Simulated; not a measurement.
# Sharvin conductance of Sb (Pm-3m), part 2 of 2

Aim: how many channels does Sb (Pm-3m) offer at the Fermi level, and how does that depend on direction?

unnamed code; plane-wave DFT, LDA, fully relativistic PAW files, spin-orbit coupling; ballistic transport by layer matching (Landauer), zero bias.

So far, lead conductance per cell (G₀): step 3 (current along the normal of (100)) 1.15.

This is not the structure that Sb takes at ambient pressure and room temperature (space group No. 166); it is a model or a phase of other conditions.

## Step 4: Current along the normal of (110)

The cell is set up so that its first two vectors span the (110) plane. A perfect crystal passes every channel, so the count of right-moving states at the Fermi level is the result.

System of this step: Sb. The structure is cubic, space group Pm-3m (No. 221). The conventional cell has a = 3.160 Å, b = 3.160 Å, c = 3.160 Å, α = 90.00°, β = 90.00°, γ = 90.00°. Nearest to Sb lie 6 Sb at 3.16 Å. built on the (1 1 0) plane.

File input.yaml:

```yaml
crystal:
  lattice:
    - [3.16, 0.0, 0.0]
    - [0.0, 4.4689148571, 0.0]
    - [0.0, 0.0, 4.4689148571]
  atoms:
    - { symbol: Sb, position: [0.0, 0.0, 0.0] }
    - { symbol: Sb, position: [0.0, 0.5, 0.5] }
hamiltonian:
  xc: lda
  pseudopotentials: { kind: paw_fr }
scf:
  occupations: { method: fermi_dirac, width: 0.05 }
magnetization:
  noncollinear: true
  spin_orbit: true
kpoints:
  mp_grid: { grid: [13, 9, 9] }
output:
  transmission:
    leads: [[0, 0]]
    kmesh: [24, 16]
    e_range: [-0.27, 0.27]
    de: 0.036
```

Started as:

```console
$ dft run input.yaml --threads 4 --pin off --max-ram 8192MiB --backend cpu --events-out ev --progress --plain --runs-dir out
```

Numbers of over 12 decimals in the logs are rounded to 6 here.

Output:

```text
[...]
Crystal: 2 atoms, lattice volume = 63.109 Å³
Basis set: ecut = 420 eV, 1243 PW (Γ)
Bands: 38, of which v1, the nominal top of the filled ones, is band 30 counted from 1 (29 counted from 0)
Symmetry: 32 space group operations + 32 with time reversal
[...]
k-points: 105 of 1053
Projection manifold: j_resolved (fully-relativistic pseudo-atomic orbitals)
[...]
SCF iter   1: F=—  HF=-12676.108622 eV  |F-HF|=—  |Δ(HF+E_count)|=         —  Δρ=1.07e-2  dr2=6.08e-2  dr2_m=0.00e0 (ungated)  ethr=3.10e-3  |M|=0.00e0 ∫|m|=0.00e0 μB  |m|>n=0.0e0 m-floor=0.0e0 τ_xc=0.0e0  β_m=0.30  ⟨swp⟩=9.9  Hψ=11066  notcnv=0  defer=22
[...]
spin=Noncollinear: Kerker preconditioning applied to the charge; magnetization (m_x, m_y, m_z) channels mix plain (no charge-response kernel on spin).
SCF iter   2: F=—  HF=-12676.100426 eV  |F-HF|=—  |Δ(HF+E_count)|=   8.20e-3  Δρ=8.31e-3  dr2=3.76e-2  dr2_m=0.00e0 (ungated)  ethr=2.03e-4  |M|=0.00e0 ∫|m|=0.00e0 μB  |m|>n=0.0e0 m-floor=0.0e0 τ_xc=0.0e0  β_m=0.65  ⟨swp⟩=1.7  Hψ=2541  notcnv=0  defer=108
[...]
SCF iter   8: F=-12676.093708 eV  HF=-12676.093708 eV  |F-HF|=2.30e-9  |Δ(HF+E_count)|=   7.08e-8  Δρ=1.77e-6  dr2=2.99e-9  dr2_m=0.00e0 (ungated)  ethr=3.33e-10  |M|=0.00e0 ∫|m|=0.00e0 μB  |m|>n=0.0e0 m-floor=0.0e0 τ_xc=0.0e0  ⟨swp⟩=7.8  Hψ=6676  notcnv=0
SCF 1 converged in 8 iterations: F = -12676.093708 eV  dr2 = 2.99e-9
[...]
transmission: 72 of 702 steps passed
transmission: 144 of 702 steps passed
[...]
transmission: 702 of 702 steps passed
SCF converged after 8 iterations
Magnetization: |M| = 0.0000 μB,  M = (+0.0000, +0.0000, +0.0000) μB
Absolute magnetization: 0.0000 μB (∫|m|)
  site 0: m = (+0.0000, +0.0000, +0.0000) μB, |m| = 0.0000 μB  (R = 1.30 Å)
  site 1: m = (+0.0000, +0.0000, +0.0000) μB, |m| = 0.0000 μB  (R = 1.30 Å)
Free energy (F): -12676.093708 eV
[...]
Internal energy: -12676.084923 eV  (E = F + TS)
E sigma→0 (E₀):  -12676.089315 eV
Entropy (-TS):   -0.008785 eV (-4.393 meV/atom)
Fermi energy:    8.816083 eV
[...]
--- Band table (eV; the first three rows and the last of 105) ---
  k-point 0: bands = [... 26 lower, 5.7427, 5.7427, 11.2426, 11.2426, 11.2454, 11.2454, 12.1875, 12.1875, ... 4 higher]
  k-point 1: bands = [... 26 lower, 5.8853, 5.8853, 10.9056, 10.9056, 11.5989, 11.5989, 11.6332, 11.6332, ... 4 higher]
  k-point 2: bands = [... 26 lower, 6.2817, 6.2817, 9.9980, 9.9980, 10.5542, 10.5542, 12.2545, 12.2545, ... 4 higher]
  k-point 104: bands = [... 26 lower, 5.4041, 5.4041, 5.8298, 5.8298, 5.8636, 5.8636, 11.3708, 11.3708, ... 4 higher]
--- Transmission ---
  basis      : 125 plane waves across, 6 finite elements along
  points     : 117, standing for a mesh of 24 x 16
[...]
crystal 0  : Sb2, at the sites [0, 0], period 4.4689 Å: whole cells are its period
[...]
filled         : 30.9 meV over the level at which it is neutral
    channels       : 3.729167e0 of both spins
[...]
slowest decay  : 0.0198 /Å at (0.3333, 0.5000)
```

It took 9.6 min on 4 threads of Arm Neoverse V2, shared host; peak memory 0.96 GiB; 36 min of CPU time.

This step gave:

```yaml
free_energy: -12676.0937 eV
energy_at_zero_smearing: -12676.0893 eV
fermi_energy: 8.816 eV
cell_area: 14.12 Å²
ballistic_conductance_of_the_lead: 1.03e15 S/m²
estimated_errors_of_the_lead_s_conductance: 0, 6, 0.2 % (band edges, k-mesh, distance from neutral)
lead_conductance_per_cell: 1.877 G₀
```

Both spins together. The open channels, zone mean, lead by energy, zero at the Fermi level:

```csv
energy (eV),"open channels, zone mean, lead"
-0.270,3.70
-0.234,3.64
-0.198,3.64
-0.162,3.72
-0.126,3.70
-0.090,3.76
-0.054,3.76
-0.018,3.72
0.018,3.73
0.054,3.78
0.090,3.85
0.126,3.90
0.162,4
0.198,3.96
0.234,3.88
0.270,3.89
```

Open channels over k1 and k2. At -0.0180 eV from the Fermi level (the log's summary may quote the solved energy on the other side of it), spin spinor.

Ten even steps from '0' (0.00) to '9' (6.00):
```
663336933666666633963336
333366936333333363966333
366663996666666669936666
666663996666666669936666
666633996666666669933666
666633996666666669933666
666693336666666663339666
666699336666666663399666
666693336666666663339666
666633996666666669933666
666633996666666669933666
666663996666666669936666
366663996666666669936666
333366936333333363966333
663336933666666633963336
666600666666666666600666
```
Columns: k1 (b1) from -0.5 to 0.458; rows upwards: k2 (b2) from -0.5 to 0.438.

Spin spinor, k parallel (0, 0); listed up to 1.5 Å⁻¹. Table of Im kz of the slowest decaying states by energy, zero at the Fermi level:

```csv
energy (eV),decay 1 (Å⁻¹),decay 2 (Å⁻¹)
-0.270,0.406,0.945
-0.234,0.403,0.941
-0.198,0.401,0.936
-0.162,0.398,0.931
-0.126,0.396,0.926
-0.090,0.393,0.921
-0.054,0.391,0.916
-0.018,0.388,0.911
0.018,0.385,0.906
0.054,0.383,0.901
0.090,0.380,0.896
0.126,0.377,0.891
0.162,0.375,0.886
0.198,0.372,0.881
0.234,0.369,0.876
0.270,0.366,0.871
```

Slowest decay crystal 0 over k1 and k2. At -0.0180 eV from the Fermi level (the log's summary may quote the solved energy on the other side of it), spin spinor.

Ten even steps from '_' (0.00 × 1e-2) to '@' (3.00 × 1e-2):
```
________________________________________________
________________________________________________
________________________________________________
________________________________________________
________________________________________________
________________________________________________
________________________________________________
________________________________________________
________________________________________________
________________________________________________
________________________________________________
________________________________________________
________________________________________________
________________________________________________
________________________________________________
________==@@__________________________@@==______
```
Columns: k1 (b1) from -0.5 to 0.458; rows upwards: k2 (b2) from -0.5 to 0.438.

The ballistic conductance of the lead is 1.0e15 S/m², 16 % over the 8.9e14 S/m² of the last finished run, no more than the error estimates, leads' steps apart, of 9.9 and 6 % together.

## Step 5: Current along the normal of (100), with changed settings

A repeat with a changed input, to see how far the result depends on it.

This step: plane-wave DFT, LDA, fully relativistic PAW files, spin-orbit coupling; ballistic transport by layer matching (Landauer), zero bias; changed: output.transmission.kmesh = [12, 12].

System of this step: Sb. It takes space group Pm-3m (No. 221, cubic). Conventional cell: a = 3.160 Å, b = 3.160 Å, c = 3.160 Å, α = 90.00°, β = 90.00°, γ = 90.00°. Nearest to Sb lie 6 Sb at 3.16 Å. built on the (1 0 0) plane.

input.yaml, the sections that differ from step 4:

```yaml
crystal:
  lattice:
    - [3.16, 0.0, 0.0]
    - [0.0, 3.16, 0.0]
    - [0.0, 0.0, 3.16]
  atoms:
    - { symbol: Sb, position: [0.0, 0.0, 0.0] }
kpoints:
  mp_grid: { grid: [13, 13, 13] }
output:
  transmission:
    leads: [[0, 0]]
    kmesh: [12, 12]
    e_range: [-0.27, 0.27]
    de: 0.036
# hamiltonian, scf, magnetization: as in step 4
```

Output:

```text
[...]
Crystal: 1 atoms, lattice volume = 31.554 Å³
Basis set: ecut = 420 eV, 619 PW (Γ)
Bands: 24, of which v1, the nominal top of the filled ones, is band 15 counted from 1 (14 counted from 0)
Symmetry: 48 space group operations + 48 with time reversal
[...]
k-points: 84 of 2197
Projection manifold: j_resolved (fully-relativistic pseudo-atomic orbitals)
[...]
SCF iter   1: F=—  HF=-6338.060483 eV  |F-HF|=—  |Δ(HF+E_count)|=         —  Δρ=1.04e-2  dr2=2.89e-2  dr2_m=0.00e0 (ungated)  ethr=3.10e-3  |M|=0.00e0 ∫|m|=0.00e0 μB  |m|>n=0.0e0 m-floor=0.0e0 τ_xc=0.0e0  β_m=0.30  ⟨swp⟩=9.7  Hψ=6776  notcnv=0  defer=30
[...]
SCF iter   7: F=-6338.053044 eV  HF=-6338.053044 eV  |F-HF|=1.79e-8  |Δ(HF+E_count)|=   2.74e-7  Δρ=7.04e-6  dr2=1.64e-8  dr2_m=0.00e0 (ungated)  ethr=6.67e-10  |M|=0.00e0 ∫|m|=0.00e0 μB  |m|>n=0.0e0 m-floor=0.0e0 τ_xc=0.0e0  ⟨swp⟩=6.7  Hψ=4908  notcnv=0
SCF 1 converged in 7 iterations: F = -6338.053044 eV  dr2 = 1.64e-8
[...]
transmission: 12 of 112 steps passed
transmission: 24 of 112 steps passed
[...]
transmission: 112 of 112 steps passed
SCF converged after 7 iterations
Magnetization: |M| = 0.0000 μB,  M = (+0.0000, +0.0000, +0.0000) μB
Absolute magnetization: 0.0000 μB (∫|m|)
  site 0: m = (+0.0000, +0.0000, +0.0000) μB, |m| = 0.0000 μB  (R = 1.30 Å)
Free energy (F): -6338.053044 eV
[...]
Internal energy: -6338.049704 eV  (E = F + TS)
E sigma→0 (E₀):  -6338.051374 eV
Entropy (-TS):   -0.003340 eV (-3.340 meV/atom)
Fermi energy:    8.853521 eV
[...]
--- Band table (eV; the first three rows and the last of 84) ---
  k-point 0: bands = [... 11 lower, -3.1919, 11.2414, 11.2414, 12.1866, 12.1866, 12.1866, 12.1866, 15.9773, ... 5 higher]
  k-point 1: bands = [... 11 lower, -3.1116, 10.7220, 10.7220, 11.8049, 11.8049, 12.2662, 12.2662, 16.0473, ... 5 higher]
  k-point 2: bands = [... 11 lower, -2.8736, 9.1040, 9.1040, 11.8890, 11.8890, 12.4978, 12.4978, 16.2563, ... 5 higher]
  k-point 83: bands = [... 11 lower, 3.5551, 6.8447, 6.8447, 7.5702, 7.5702, 7.6494, 7.6494, 13.7520, ... 5 higher]
--- Transmission ---
  basis      : 89 plane waves across, 4 finite elements along
  points     : 28, standing for a mesh of 12 x 12
[...]
crystal 0  : Sb1, at the sites [0, 0], period 3.1600 Å: whole cells are its period
[...]
filled         : 14.3 meV over the level at which it is neutral
    channels       : 2.444444e0 of both spins
[...]
slowest decay  : 0.0324 /Å at (0.3333, 0.2500)
```

The job ended after 37 s (4 threads; peak memory 0.5 GiB; 2.3 min of CPU time).

Residual by cycle:

cycle, log10 residual and a bar from the least value:
```
        1       -1.5 ##############################
        2       -1.7 #############################
        3       -2.6 #########################
        4       -3.2 ######################
        5       -5.7 ##########
        6       -6.3 #######
        7       -7.8
```

The run finished with changed settings (output.transmission.kmesh = [12, 12]); it serves as a test.

Side by side:

```csv
quantity,this run,sound run,difference
ballistic conductance of the lead (S/m²),9.811e14,8.910e14,9.0e13
lead conductance per cell (G₀),1.2644,1.1483,0.116
```

The two runs differ clearly in the ballistic conductance of the lead: 9.8e14 S/m² against 8.9e14 S/m².

## Step 6: Summary of results

| Quantity | Value |
| --- | --- |
| Sharvin conductance along the normal of (100) | 8.9e14 S/m² |
| Sharvin conductance along the normal of (110) | 1.0e15 S/m² |

In words: Sb (Pm-3m) conducts ballistically at 0.89 to 1.0×10¹⁵ S/m², near copper's free-electron value, G0 k_F²/4π = 1.14×10¹⁵ S/m² for k_F = 1.36 Å⁻¹. This is a form of Sb that a database lists, not the one stable at room conditions. The mean over these directions is 0.96×10¹⁵ S/m²; for a spherical Fermi surface 3/(4 G/A) would give ρλ = 7.8×10⁻¹⁶ Ω m², and narrow wires want a small ρλ. The best direction conducts 16 % more than the worst; with an error estimate of up to 9.9 % on each value, that isn't resolved. This Fermi surface has several sheets, so the spherical formula is a guide alone. A ballistic conductance counts channels; it says nothing of how often electrons scatter. The program's error estimates for the conductances, leads' steps apart, run from 6 to 9.9 %. 1 further run is left out: refused by the program, or repeats without effect or without named leads.

[Logs are printed without paths, hosts, clocks, repeated set-up lines and the standing remarks that a program may print on its own settings, such as how far it seeks lower states.]

[Hosts, paths, dates, database ids (printed as entryN), source tags and the programs' standing remarks are cut or masked in the printed files.]
